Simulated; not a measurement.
# Lattice dynamics of VRu (Pm-3m), part 2 of 2

Wanted: vibrations and spectra of VRu (Pm-3m); the cell is already relaxed. After the zone centre comes a 4×4×4 q mesh on a 16×16×16 k mesh.

DFT PBEsol, scalar-relativistic, plane waves, PAW; PAW set soft_1.

So far. Step 2 (Zone-centre response): Before it was imposed, the acoustic sum rule was missed by 4.2e-5 eV/Å². Small misses are needed for a sound result but don't prove that mesh and cutoff are converged. The lowest optical mode is real, 90.3 cm⁻¹.

### 3. The dispersion

Stability and thermal properties need the whole zone. Linear response on a 4×4×4 q mesh gives force constants as far as a supercell of that size would.

input.yaml

```yaml
crystal:
  lattice:
    - [2.9712170202, 0.0, 0.0]
    - [0.0, 2.9712170202, 0.0]
    - [0.0, 0.0, 2.9712170202]
  atoms:
    - { symbol: V, position: [0.5, 0.5, 0.5] }
    - { symbol: Ru, position: [0.0, 0.0, 0.0] }
kpoints:
  mp_grid: { grid: [16, 16, 16] }
hamiltonian:
  xc: pbesol
  pseudopotentials: { kind: paw, paw: { folder: soft_1 }, xc_functional: pbe }
scf:
  occupations: { method: gaussian, width: 0.15 }
output:
  eigenvalues: true
phonons:
  method: dfpt
  qmesh: [4, 4, 4]
  temperatures: { t_max: 1000, t_step: 50 }
  qpath:
    path:
      - [[0.0, 0.0, 0.0], [0.0, 0.5, 0.0], [0.5, 0.5, 0.0], [0.0, 0.0, 0.0], [0.5, 0.5, 0.5], [0.0, 0.5, 0.0]]
      - [[0.5, 0.5, 0.5], [0.5, 0.5, 0.0]]
    npoints: 10
```

The run is started by

```
> dft run input.yaml --threads 4 --pin off --max-ram 10240MiB --backend cpu --events-out ev --progress --plain --runs-dir out
```

Numbers of over 12 decimals in the logs are rounded to 6 here.

Output:

```text
[...]
Crystal: 2 atoms, lattice volume = 26.230 Å³
Basis set: ecut = 420 eV, 485 PW (Γ), exchange–correlation on 40×40×40 points (8 copies of the dense FFT grid, shifted against one another)
Bands: 19, of which v1, the nominal top of the filled ones, is band 15 counted from 1 (14 counted from 0)
Symmetry: 48 space group operations
k-points: 165 of 4096
[...]
SCF iter   1: F=—  HF=-8707.684047 eV  |F-HF|=—  |Δ(HF+E_count)|=         —  Δρ=3.70e-1  dr2=5.68e1  ethr=3.10e-3  ⟨swp⟩=4.9  Hψ=12612  notcnv=0
[...]
SCF iter  12: F=-8702.289689 eV  HF=-8702.289689 eV  |F-HF|=0.00e0  |Δ(HF+E_count)|=  9.09e-12  Δρ=4.70e-8  dr2=2.29e-13  ethr=1.00e-12  ⟨swp⟩=5.2  Hψ=12282  notcnv=0
[...]
SCF 1 converged in 12 iterations: F = -8702.289689 eV  dr2 = 2.29e-13
[...]
phonons: the bands overlap, so this run is a metal and interpolates without the dipole-dipole term. If the crystal is really an insulator or semiconductor, its LO-TO splitting is missing
NSCF: frozen V_eff on 165 k-points
[...]
DFPT response loops at q = (0, 0, 0) (fractional): preconditioner auto → Kerker (q_TF=auto, 2.774 Å⁻¹) (partly filled bands, converged f_vac=0.000); β = 1.00, the filter's whole step (`scf.mixing.beta` (0.50) is not read by the response loops under this deck's `scf.mixing.preconditioner`; to damp them name `kerker` or `kerker_dos`, under which they read `scf.mixing.beta`, and type it under 1.00, their step now; both keys bind the ground state too); Broyden in place of MSR1
[...]
SCF converged after 12 iterations
Free energy (F): -8702.289689 eV
[...]
Internal energy: -8702.255113 eV  (E = F + TS)
E sigma→0 (E₀):  -8702.272401 eV
Entropy (-TS):   -0.034576 eV (-17.288 meV/atom)
Fermi energy:    21.266056 eV
[...]
--- Band table (eV; the first three rows and the last of 165) ---
  k-point 0: bands = [... 11 lower, 19.0792, 19.0792, 19.0792, 21.9167, 21.9167, 23.5880, 23.5880, 23.5880]
  k-point 1: bands = [... 11 lower, 19.0675, 19.0675, 19.1103, 21.8403, 21.9446, 23.4397, 23.4397, 23.5415]
  k-point 2: bands = [... 11 lower, 19.0358, 19.0358, 19.2025, 21.6186, 22.0259, 23.0550, 23.0550, 23.4058]
  k-point 164: bands = [... 11 lower, 19.0136, 19.0136, 19.0136, 21.5618, 21.5618, 22.9113, 22.9113, 30.9428]
--- Phonons (Γ-DFPT): 2 representative perturbations + reference (Σ response iterations 6) ---
  ASR residual: 1.876e-5 → 0.000e0 eV/Å²; symmetrization residual: 1.135e-5 eV/Å²
  ASR residual per site (eV/Å²): 4.95e-6 1.88e-5
  Γ frequencies (cm⁻¹): 0.00 0.00 0.00 90.34 90.34 90.34
--- Phonons (arbitrary-q DFPT): 10 irreducible q on the 4×4×4 mesh ---
  q = [0.0000, 0.0000, 0.0000] (star 1, of the zone-centre solve; hermiticity 2.23e-5, symmetrization 1.25e-11): -0.00 0.00 0.00 90.34 90.34 90.34
  q = [0.0000, 0.0000, 0.2500] (star 6, 4 solved perturbations in 4032 linear systems a pass and spin channel, the states on 1296 of 4096 k-point pairs; hermiticity 2.33e-6, symmetrization 1.26e-12): 83.66 83.66 131.27 162.43 162.43 214.05
[...]
q = [0.0000, 0.2500, -0.5000] (star 12, 6 solved perturbations on 1296 of 4096 k-point pairs; hermiticity 1.82e-6, symmetrization 2.77e-7): 22.84 60.15 105.83 173.63 251.54 264.97
[...]
sum rule: each row above includes the acoustic sum rule's correction from the zone centre's row sums; it moved no ω² by more than (0.22 cm⁻¹)²
  mesh force constants: q→R imaginary residual 4.65e-18; ASR residual 1.876e-5 → 0.000e0 eV/Å²; symmetrization residual 4.441e-15 eV/Å²
  interpolated dispersion: 62 rows × 6 modes
  density of states and harmonic sums: on the 24×24×24 q-mesh, interpolated from the force constants of a 4×4×4 supercell (no non-analytic term)
  largest difference from the sums on the solved wave vectors: F 1.98e-2 eV, S 2.76e-5 and C_V 7.84e-6 eV/K
  zero-point energy: 0.054475 eV/cell   skipped modes (ω ≤ 0): 105, of them read as no rigid motion or as one in doubt: 102 (2.691e-1 modes/cell left out, lowest -72.28 cm⁻¹)   left out of the sums: 4.49e-2 of the cell's modes: C_V's classical limit lies that fraction below 3 k_B per atom; for a crystal, a wire or a layer, F and S can be off by more, and a phonons.interpolated_qmesh denser along its periods is the remedy for the sampling
```

The job ended after 7.6 min (4 threads of Arm Neoverse V1, shared host; peak memory 3.1 GiB; 29 min of CPU time).

This step gave:

| Quantity | Value |
| --- | --- |
| sum-rule residual before enforcement | 1.88e-5 eV/Å² |
| lowest frequency on the path | -72.28 cm⁻¹ |
| highest frequency on the path or at a solved wavevector | 270.7 cm⁻¹ |
| lowest mode on the q mesh (acoustic modes at Γ apart) | -72.28 cm⁻¹ |

Frequencies (cm⁻¹) solved at each irreducible wavevector; negative means imaginary. Frequencies by wavevector, by row:

```
q in reciprocal lattice units  star  mode 1  mode 2  mode 3  mode 4  mode 5  mode 6
                        0 0 0     1       0       0       0    90.3    90.3    90.3
                     0 0 0.25     6    83.7    83.7   131.3   162.4   162.4   214.1
                     0 0 -0.5     3   103.4   103.4   173.4     198     198   241.9
                  0 0.25 0.25    12    33.4      78   100.5   144.8   216.2     223
                  0 0.25 -0.5    12    22.8    60.1   105.8   173.6   251.5     265
                  0 -0.5 -0.5     3    57.6    57.6    81.6   142.7   270.7   270.7
               0.25 0.25 0.25     8   -72.3    87.4    87.4   220.1   220.1   222.4
               0.25 0.25 -0.5    12   -26.2    62.6     145   206.3   229.1   243.8
               0.25 -0.5 -0.5     6   118.6   118.6   144.9   188.5   252.3   252.3
               -0.5 -0.5 -0.5     1   187.4   187.4   187.4     191     191     191
```

Interpolated from a 4×4×4 q mesh. Phonon branches along the path, in cm⁻¹:

```
    point  branch 1  branch 2  branch 3  branch 4  branch 5  branch 6
        Γ         0         0         0        90        90        90
  halfway        84        84       131       162       162       214
        X       103       103       173       198       198       242
  halfway        23        60       106       174       252       265
        M        58        58        82       143       271       271
  halfway        33        78       100       145       216       223
        Γ         0         0         0        90        90        90
  halfway       -72        87        87       220       220       222
        R       187       187       187       191       191       191
  halfway       -26        63       145       206       229       244
        X       103       103       173       198       198       242
jump to R       187       187       187       191       191       191
  halfway       119       119       145       188       252       252
        M        58        58        82       143       271       271
```

The phonon branches as a text plot (rows in cm⁻¹):

```
    264 |          ********                                   ***
    249 |        ***      ***                       *****   **
    235 |    **** *        **            ***      *****  * *
    221 |   *                *         ******    **    *
    206 |        *                     *     *  ********* *
    192 |     *****           *               ***       ******
    178 |    * **  *           *     **      *   **      ***
    164 |  ** *  *  **         *            *   *  *        * **
    149 |    *        ********  *   *        *   *  *   *  * *  *
    135 | * *                 ***          *     *   *      *
    121 |  *                    *           *     *   *      *
    106 |**    ******      ***** * *     **       *    ***    *
     92 |* * **  *   ** ***   *   * *   *          *    *     ***
     78 |   *      *   *     * **      *   *                   *
     63 | **      *    *           * **            **  *        *
     49 |           *** ** ** ****  *                 *
     35 |**        * *    ****   * *                 **
     21 |*          *    *       *
      6 |                         *
     -8 |                 *
    -22 |                                           *
    -37 |                                **          *
    -51 |                              *
    -65 |                               *
         Γ      X      M          Γ            R        X|R     M
```

Tetrahedra on a 24×24×24 mesh, mean over bins of 5 cm-1. Interpolated from a 4×4×4 q mesh. Table of phonon density of states by wavenumber; read off at these points:

```
wavenumber (cm⁻¹)  phonon density of states (1/cm⁻¹/cell)
              -72                                  5.9e-4
              -58                                 0.00458
              -38                                  0.0043
              -22                                 0.00317
               -8                                 0.00305
                8                                 0.00348
               28                                 0.00624
               42                                  0.0188
               58                                  0.0305
               78                                  0.0198
               92                                  0.0224
              108                                  0.0382
              122                                  0.0174
              142                                  0.0115
              158                                  0.0194
              172                                  0.0199
              192                                  0.0249
              198                                  0.0258
              208                                  0.0198
              222                                  0.0249
              238                                  0.0364
              242                                  0.0405
              258                                  0.0262
              272                                 0.00136
```

The partial phonon density of states has structure finer than the step of the table below, so its rows give means over 10 cm⁻¹, whole bins alone (the curve runs from -82 to 289 cm⁻¹). Peaks (cm⁻¹: height): Ru 60.2: 0.0232, 76.6: 0.0172, 106.9: 0.0354, 230.5: 0.0137; V 57.9: 0.0109, 195.5: 0.0244, 244.5: 0.0288.

Phonopy on the run's constants, 19x19x19 mesh, Gaussian sigma 2.6 cm-1. Interpolated from a 4×4×4 q mesh. Partial phonon density of states against wavenumber; means over each step; values in 1/cm⁻¹/cell:

```
wavenumber (cm⁻¹)       Ru        V
              -70  0.00161   9.7e-4
              -60  0.00298  0.00191
              -50  0.00321  0.00222
              -40  0.00221  0.00165
              -30  0.00352  0.00249
              -20  0.00145   8.4e-4
              -10   6.5e-4   3.0e-4
                0   1.3e-4   6.5e-5
               10  0.00226  0.00123
               20  0.00418  0.00203
               30  0.00523  0.00248
               40   0.0113  0.00531
               50   0.0184  0.00912
               60   0.0209  0.00964
               70   0.0144  0.00641
               80   0.0144  0.00496
               90   0.0180  0.00510
              100   0.0265  0.00484
              110   0.0292  0.00425
              120   0.0168  0.00442
              130  0.00966  0.00374
              140  0.00700  0.00498
              150  0.00628  0.00927
              160  0.00438   0.0137
              170  0.00455   0.0163
              180  0.00395   0.0164
              190  0.00354   0.0199
              200  0.00434   0.0190
              210  0.00566   0.0137
              220  0.00891   0.0160
              230   0.0125   0.0210
              240   0.0118   0.0256
              250  0.00992   0.0262
              260  0.00698   0.0171
              270  0.00296  0.00677
              280   3.6e-5   8.2e-5
```

Second derivatives of the energy by pair, one row for each kind of neighbour of each atom listed. Each entry sums the pair over the periodic images of the supercell that the q mesh stands for, and in a polar crystal it holds the long-range dipole part too. Force constants by pair, by row:

```
atom  neighbour  distance (Å)  third of the trace (eV/Å²)  along the pair's line (eV/Å²)
  V1     itself             0                       6.724                              –
  V1         Ru         2.573                     -0.2082                         -2.665
  V1          V         2.971                     -0.2867                         -1.156
  V1          V         4.202                     -0.1919                        -0.0798
  V1         Ru         4.927                       0.001                        -0.0785
  V1          V         5.146                     -0.1309                        -0.5146
  V1          V         5.942                      0.2154                          0.314
  V1         Ru         6.476                     -0.0113                        -0.0239
  V1          V         6.644                      0.0101                        -0.0179
 Ru2     itself             0                       7.095                              –
 Ru2          V         2.573                     -0.2082                         -2.665
 Ru2         Ru         2.971                     -0.7605                         -2.013
 Ru2         Ru         4.202                      0.0679                         0.2062
 Ru2          V         4.927                       0.001                        -0.0785
 Ru2         Ru         5.146                     -0.1566                        -0.2976
 Ru2         Ru         5.942                      0.0352                         0.5204
 Ru2          V         6.476                     -0.0113                        -0.0239
 Ru2         Ru         6.644                     -0.0317                        -0.0642
```

Symmetry leaves 10 wavevectors to solve. The lowest mode among them, the acoustic zeros apart, lies at q = (0.25, 0.25, 0.25) and is imaginary, 72.3i cm⁻¹, so the energy falls along it.

### 4. Isotope substitution

An isotope changes the mass and not the force constants, so no new electronic calculation is needed; the shifts show which modes move this element.

The same force constants with the mass of Ru changed from 101.070 to 103.905 u (phonopy, no LO-TO term). Both lists are sorted by frequency; levels can cross, so a row need not hold one and the same mode. Modes under 3 cm⁻¹ are left out. Isotope shifts, by row:

```
          q  rank  natural mass (cm⁻¹)  changed mass (cm⁻¹)
      0 0 0     4                90.34                89.92
      0 0 0     5                90.34                89.92
      0 0 0     6                90.34                89.92
   0 0 0.25     1                83.66                82.66
   0 0 0.25     2                83.66                82.66
   0 0 0.25     3                131.3                129.6
   0 0 0.25     4                162.4                162.1
   0 0 0.25     5                162.4                162.1
   0 0 0.25     6                214.1                213.9
   0 0 -0.5     1                103.4                  102
   0 0 -0.5     2                103.4                  102
   0 0 -0.5     3                173.4                  171
   0 0 -0.5     4                  198                  198
   0 0 -0.5     5                  198                  198
   0 0 -0.5     6                241.9                241.9
0 0.25 0.25     1                33.38                33.09
0 0.25 0.25     2                78.03                77.22
0 0.25 0.25     3                100.5                99.08
0 0.25 0.25     4                144.8                144.8
0 0.25 0.25     5                216.2                215.1
0 0.25 0.25     6                  223                222.2
```

A mode of this element alone would shift by -1.37 %. The highest zone-centre frequency without the field goes from 90.3 to 89.9 cm⁻¹ (-0.5 %). The product of the frequency ratios over all optical modes at Γ is 0.986; the product rule, (m/m′)^(3k/2) (M′/M)^(3/2) with k = 1 such atoms and M the mass of the cell, gives 0.986.

### 5. What came out

| Property | Result |
| --- | --- |
| space group (within 0.01 Å) | Pm-3m |
| volume per atom | 13.1 Å³ |
| electronic character | no gap on this mesh |
| highest optical mode at the zone centre (no LO-TO term) | 90.3 cm⁻¹ |
| lowest optical zone-centre mode | 90.3 cm⁻¹ |
| lowest mode on the q mesh (acoustic modes at Γ apart) | -72.3 cm⁻¹ |
| highest frequency on the path or at a solved wavevector | 271 cm⁻¹ |
| imaginary modes on the 4×4×4 q mesh | yes |

In words: Modes are clearly imaginary (beyond 10i cm⁻¹) at 2 of the 10 irreducible wavevectors, most at q = (0.25, 0.25, 0.25) (72.3i cm⁻¹), so this structure is not a minimum of the energy. The optical modes at Γ form one degenerate level at 90 cm⁻¹. The highest mode in this list at Γ, 90.3 cm⁻¹, has its largest share on V (66 % of the kinetic energy). Some magnetic starts kept moments in single points, but the one carried on lost them, and the others were not relaxed, so the runs shown are non-magnetic; if the real compound is magnetic, its cell and modes can differ much. With no gap, or one that is small against the smearing, the frequencies hang on the k mesh and the smearing, most of all near Kohn anomalies. The phonon runs are without spin polarisation, although the cell has an odd electron count. The PAW files were made for PBE and serve the other functionals too. A phonon run warned that its eigensolver left some bands unconverged in a pass. These are harmonic frequencies at zero temperature: anharmonic shifts, linewidths and thermal expansion are left out.

[Logs are printed without paths, hosts, clocks, repeated set-up lines and the standing remarks that a program may print on its own settings, such as how far it seeks lower states.]

[Hosts, paths, dates, database ids (printed as entryN), source tags and the programs' standing remarks are cut or masked in the printed files.]
